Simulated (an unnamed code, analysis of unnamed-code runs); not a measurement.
# V_S (+1) in a 56-atom cell of Al2ZnS4 (Fd-3m), part 2 of 2

Aim: the structure, spin and electronic states of V_S in Al2ZnS4 (Fd-3m) with charge +1. The model is a cell of 56 host atoms with 1 S taken out.

unnamed code; plane-wave PAW DFT, PBEsol; relaxation and single points of a defect supercell at fixed charge in a uniform background.

So far: Set-up; Relaxing the atoms, PBEsol.

## Step 3: Single point

Level of this step: plane-wave PAW DFT, PBEsol; single point of a charged defect supercell on the structure relaxed with PBEsol; PAW set soft_1 (unnamed code).

The relaxed structure is kept and the sampling changed to a 2×2×2 shifted mesh. This run also reports how far each state near the gap is spread, and the spin density at the nuclei.

The sampling is now a 2×2×2 shifted mesh.

The input, qp1_M1.point/input.yaml:

```yaml
crystal:
  checkpoint: "../qp1_M1.relax_smeared.run"
  host: checkpoint
total_charge: 1
basis:
  ecutwfc: 420
  xc_grid: 2
hamiltonian:
  xc: pbesol
  pseudopotentials: { kind: paw, paw: { folder: soft_1 }, xc_functional: pbe }
kpoints:
  mp_grid: { grid: [2, 2, 2], shift: [0.5, 0.5, 0.5] }
magnetization:
  spin_polarized: true
  initial_magnetization: 1
  spin_locking: { lock_magnetization: hard }
scf:
  occupations: { method: fermi_dirac, width: 0.01 }
  max_iter: 80
output:
  forces: true
  eigenvalues: true
  charged_corrections:
    epsilon: 6.54
    static_epsilon: 11.03
    defect_position: [0.384074, 0.615926, 0.615926]
  eigenstates: { localisation: true }
  populations: true
  efg: {}
checkpoint:
  read: "../qp1_M1.relax_smeared.run"
  write: "../qp1_M1.point.run"
  compress: false
  write_wavefunctions: false
  write_every: 100000
```

Started as:

```
> dft run input.yaml --threads 4 --pin off --max-ram 11304MiB --backend cpu --events-out ev --progress --plain --runs-dir out
```

Numbers of over 12 decimals in the logs are rounded to 6 here.

Log:

```text
[...]
crystal.checkpoint: the structure is that of <dir>, a `relax` run, at its step 5: its result, under pbesol at a charge of 1 e; 55 atoms read, 0 with a starting moment; crystal.structure_sha256 for this input is
[...]
Crystal: 55 atoms, lattice volume = 992.076 Å³
Basis set: ecut = 420 eV, 19381 PW (Γ), exchange–correlation on 144×144×144 points (8 copies of the dense FFT grid, shifted against one another)
Bands: 220, of which v1, the nominal top of the filled ones, is band 165 counted from 1 (164 counted from 0)
Symmetry: 1 space group operations
[...]
k-points: 4 of 8 (time reversal used)
[...]
Starting moments: Σ|m| = 1 μB on 55 of 55 sites; this step starts from the density that it was given
[...]
SCF iter   9: F=-62135.250989 eV  HF=-62135.250989 eV  |F-HF|=3.29e-9  |Δ(HF+E_count)|=   1.35e-7  Δρ=6.41e-7 (↑6.41e-7 ↓5.96e-7)  dr2=1.20e-8  dr2_m=1.40e-10  M=1.000 μB ∫|m|=1.047 μB  ethr=3.04e-11  ⟨swp⟩=3.0  Hψ=5602  notcnv=0
SCF 1 converged in 9 iterations: F = -62135.250989 eV  dr2 = 1.20e-8
[...]
SCF converged after 9 iterations
Stability checked in part: among states of this total moment the steps that led to this state did not find it unstable. No probe was made; neither looks for a lower state of another moment (fixed_total_moment; see scf.lower_state_search)
Magnetization: 1.0000 μB (165.0000 up, 164.0000 down)
Absolute magnetization: 1.0512 μB (∫|ρ↑−ρ↓|, with the PAW one-centre terms)
[...]
Per-site moments (μB) at R_I (Å): [(0.011846, 0.950441), (0.00357959, 0.989324), (0.000327105, 0.991166), [... 52 left out ...]
Free energy (F): -62135.250989 eV
[...]
Internal energy: -62135.250989 eV  (E = F + TS)
E sigma→0 (E₀):  -62135.250989 eV
Fermi energy:    8.065801 (↑ 8.261789, ↓ 7.082167) eV
[...]
--- Forces (eV/Å), atoms counted from 1 ---
  atom   1  Al    -0.00854683     0.11751965     0.00673163
  atom   2  Al    -0.02451666    -0.00041275     0.01511022
  [... 3 atoms left out ...]
  atom   6  Al    -0.00439177     0.00959692     0.11357422
  [... 5 atoms left out ...]
  atom  12  Al    -0.11553429     0.00872287     0.00371272
  [... 5 atoms left out ...]
  atom  18  Zn     0.11267088    -0.11165873    -0.11049907
  [... 9 atoms left out ...]
  atom  28  S      0.00449630    -0.01789422     0.05075917
  [... 3 atoms left out ...]
  atom  32  S      0.05568718    -0.04981439    -0.04329740
  [... 7 atoms left out ...]
  atom  40  S     -0.04902633    -0.01882433    -0.00258606
  [... 6 atoms left out ...]
  atom  47  S      0.01910541    -0.00120951     0.04959102
  [... 2 atoms left out ...]
  atom  50  S      0.04545175    -0.04671621    -0.05658802
  [... 4 atoms left out ...]
  atom  55  S      0.04595521    -0.05210859    -0.04462006
  max |Σ_I F_I| component: 1.15e-5 eV/Å
--- PAW observables at the nuclei: V_zz in 10²¹ V/m², potentials from the cell's mean, atoms counted from 1 ---
  atom   1  Al V_zz =    +1.375719   η = 0.1125   by run symmetry: allowed
            electrostatic potential = -1227.303249 V   contact ρ = 10084.947198 e/Å³   contact ρ_s (e/Å³): all electrons +0.173008, valence +0.178433
  [... 8 lines on atoms farther from the defect left out ...]
  atom   6  Al V_zz =    +1.380200   η = 0.1120   by run symmetry: allowed
[...]
atom  12  Al V_zz =    +1.377010   η = 0.1130   by run symmetry: allowed
[...]
atom  18  Zn V_zz =    +7.139525   η = 0.0026   by run symmetry: allowed
[...]
atom  28  S  V_zz =    +2.696743   η = 0.6131   by run symmetry: allowed
[...]
atom  32  S  V_zz =    +3.355201   η = 0.4319   by run symmetry: allowed
[...]
atom  40  S  V_zz =    +2.700194   η = 0.6130   by run symmetry: allowed
[...]
atom  47  S  V_zz =    +2.699155   η = 0.6175   by run symmetry: allowed
[...]
atom  50  S  V_zz =    +3.363986   η = 0.4350   by run symmetry: allowed
[...]
atom  55  S  V_zz =    +3.363958   η = 0.4331   by run symmetry: allowed
[...]
--- Charged-cell corrections in eV (Makov–Payne, q = +1.000 e, ε = 6.540 of the electrons, 11.030 with the ions) ---
[...]
E_corr1          = +0.313185  (monopole, q²α_M/2εL)
  F Makov-Payne    = n/a  (the rows are of the electrons' constant alone; dft place-levels tells what screens the charge)
[...]
--- Band table (eV; the first three rows and the last of 8) ---
[...]
[... further k-points left out ...]
--- Löwdin populations: 55 sites ---
  site symbol       q [e]    m [muB]
     0     Al      2.5616     0.1227
     1     Al      2.5509     0.0078
  [... 3 atoms left out ...]
     5     Al      2.5615     0.1226
  [... 5 atoms left out ...]
    11     Al      2.5613     0.1223
  [... 5 atoms left out ...]
    17     Zn     10.8026     0.1354
  [... 9 atoms left out ...]
    27      S      6.4218     0.0066
  [... 3 atoms left out ...]
    31      S      6.3929     0.0216
  [... 7 atoms left out ...]
    39      S      6.4219     0.0066
  [... 6 atoms left out ...]
    46      S      6.4218     0.0066
  [... 2 atoms left out ...]
    49      S      6.3930     0.0216
  [... 4 atoms left out ...]
    54      S      6.3930     0.0216
  spilling = 0.010286 (of n_electrons = 329.000000)
```

Elapsed: 2.9 min, on 4 threads of Arm Neoverse V2, shared host; peak memory 4.3 GiB; 10 min of CPU time.

The column dr2 measures how far the density is from self-consistency, as an energy; F and HF (Harris–Foulkes) agree once it is small.

Under PBEsol at a 2×2×2 shifted mesh the largest force component on this structure is 0.12 eV/Å, so it isn't at rest in these settings.

States next to the filling edge at the first k-point, on the run's own zero (eigenstates.tsv). The participation number counts the atoms that a state is spread over, of 55; bands count from 0.

| spin | band | energy (eV) | occupation | participation | largest share on | share |
| --- | --- | --- | --- | --- | --- | --- |
| down | 158 | 5.456 | 1.00 | 31.6 | S42 | 0.05 |
| down | 159 | 5.682 | 1.00 | 27.5 | S31 | 0.08 |
| down | 160 | 5.694 | 1.00 | 27.7 | S38 | 0.09 |
| down | 161 | 5.761 | 1.00 | 33.9 | S28 | 0.05 |
| down | 162 | 5.821 | 1.00 | 36.7 | S25 | 0.06 |
| down | 163 | 5.867 | 1.00 | 37.9 | S33 | 0.05 |
| down | 164 | 8.294 | 0.00 | 15.3 | Zn18 | 0.20 |
| down | 165 | 8.817 | 0.00 | 46.1 | Al11 | 0.04 |
| down | 166 | 9.040 | 0.00 | 40.3 | Al1 | 0.05 |
| down | 167 | 9.108 | 0.00 | 41.0 | Zn18 | 0.05 |
| down | 168 | 9.452 | 0.00 | 23.9 | Zn18 | 0.11 |
| up | 159 | 5.673 | 1.00 | 27.3 | S31 | 0.08 |
| up | 160 | 5.688 | 1.00 | 27.3 | S38 | 0.10 |
| up | 161 | 5.754 | 1.00 | 34.0 | S28 | 0.05 |
| up | 162 | 5.814 | 1.00 | 36.6 | S25 | 0.06 |
| up | 163 | 5.860 | 1.00 | 37.8 | S33 | 0.05 |
| up | 164 | 7.747 | 1.00 | 10.7 | Zn18 | 0.26 |
| up | 165 | 8.774 | 0.00 | 44.0 | Al12 | 0.04 |
| up | 166 | 9.007 | 0.00 | 39.0 | Al6 | 0.06 |
| up | 167 | 9.010 | 0.00 | 42.4 | Zn18 | 0.05 |
| up | 168 | 9.269 | 0.00 | 22.0 | Zn18 | 0.14 |
| up | 169 | 9.471 | 0.00 | 20.8 | Al12 | 0.17 |

Under PBEsol at the first k-point of a 2×2×2 shifted mesh, the highest filled state is spin up, spread over 11 of 55 atoms, and the lowest empty one, 0.55 eV above it, is spin down, spread over 15 of 55 atoms.

Valence electrons by atom (Löwdin), nearest atoms first, with the excess over far atoms of the same element, which can also hold differences between inequivalent host sites (the log counts sites from 0):

| atom | distance from the centre (Å) | electrons | excess |
| --- | --- | --- | --- |
| Zn18 | 2.42 | 10.803 | 0.109 |
| Al1 | 2.59 | 2.562 | 0.010 |
| Al12 | 2.60 | 2.561 | 0.010 |
| Al6 | 2.60 | 2.561 | 0.010 |
| S50 | 3.18 | 6.393 | -0.034 |
| S32 | 3.18 | 6.393 | -0.034 |
| S55 | 3.18 | 6.393 | -0.034 |
| S28 | 3.50 | 6.422 | -0.005 |

The largest moments in the atoms' spheres: Zn18 0.05, S32 0.01, S55 0.01, S50 0.01, Al1 0.01, Al6 0.01 μB.

Isotropic hyperfine couplings from the contact spin densities (Fermi contact term with core polarisation, no dipolar part), the largest:

| atom | isotope | distance from the centre (Å) | contact spin density (e/Å³) | A (MHz) |
| --- | --- | --- | --- | --- |
| Zn18 | 67Zn | 2.42 | 4.89 | 203.1 |
| Al16 | 27Al | 4.40 | 0.219 | 37.8 |
| Al14 | 27Al | 4.40 | 0.219 | 37.8 |
| Al13 | 27Al | 4.40 | 0.218 | 37.7 |
| Al1 | 27Al | 2.59 | 0.173 | 29.9 |
| Al6 | 27Al | 2.60 | 0.173 | 29.8 |
| Al12 | 27Al | 2.60 | 0.172 | 29.6 |
| Zn19 | 67Zn | 5.31 | 0.430 | 17.9 |
| Zn20 | 67Zn | 5.31 | 0.430 | 17.8 |
| Zn17 | 67Zn | 5.31 | 0.429 | 17.8 |

From the caveats of place-levels on the PBEsol run of this state at a 2×2×2 shifted mesh, each cut to its opening words:

- charge +1 (1 μB): it parts from the run at its places by a charge that spreads by about 2 Å along one vector (1.7 Å or more is wide), by its potential at epsilon 6.54, taken for [...]

## Step 4: Results

```json
{
 "charge": "+1",
 "total moment": "1.00 μB, locked in the input",
 "energy gained in the first finished relaxation of this state as set up": "1.13 eV, from the randomly displaced start",
 "largest displacement from the ideal sites": "0.20 Å",
 "atoms nearest to the centre": "Zn 2.42, Al 2.59, Al 2.60, Al 2.60, S 3.18, S 3.18, S 3.18 Å",
 "highest filled state at the first k-point": "spin up, spread over 11 of 55 atoms",
 "lowest empty state at the first k-point": "0.55 eV above it, spin down, spread over 15 of 55 atoms",
 "largest contact hyperfine coupling": "203 MHz (67Zn, Zn18)"
}
```

In words: At charge +1 the cell relaxes by 1.13 eV from its start (a figure that depends in part on that start) in its first finished relaxation; after the last one (PBEsol) atoms stand up to 0.20 Å from the ideal sites; at the first k-point the highest filled state is spread over 11 of 55 atoms and the lowest empty one lies 0.55 eV above it. place-levels (PBEsol) holds charge +1 at 1 μB, and puts (+2/+1) at 1.65 eV (no change of the lowest state) and (+1/0) at 1.20 eV (no change of the lowest state) above the valence top, with a gap of 2.37 eV. The energy fell by 1.132 eV from the randomly displaced start; against the sites as typed, Al12 ends farthest off, by 0.20 Å, once the mean shift is taken out. Against a neutral run at the same places, place-levels reads the difference in charge as wide (1.98 Å where it is widest against the cell, wide from 1.73 Å); the carrier so read can be that of either run. Limits: PBEsol makes the gap too small and tends to spread out bound carriers; force components of up to 0.12 eV/Å remain in a run at the final settings.

[Logs are printed without paths, hosts, clocks, repeated set-up lines and the standing remarks that a program may print on its own settings, such as how far it seeks lower states.]

[Hosts, paths, dates, database ids (printed as entryN), source tags and the programs' standing remarks are cut or masked in the printed files.]

[A defect's name tells the site on which it was built; relaxed atoms can leave that site.]

[For some hosts the program warned that the k-mesh of the response run may be too coarse for force constants and the static dielectric constant; such warnings are not shown here.]
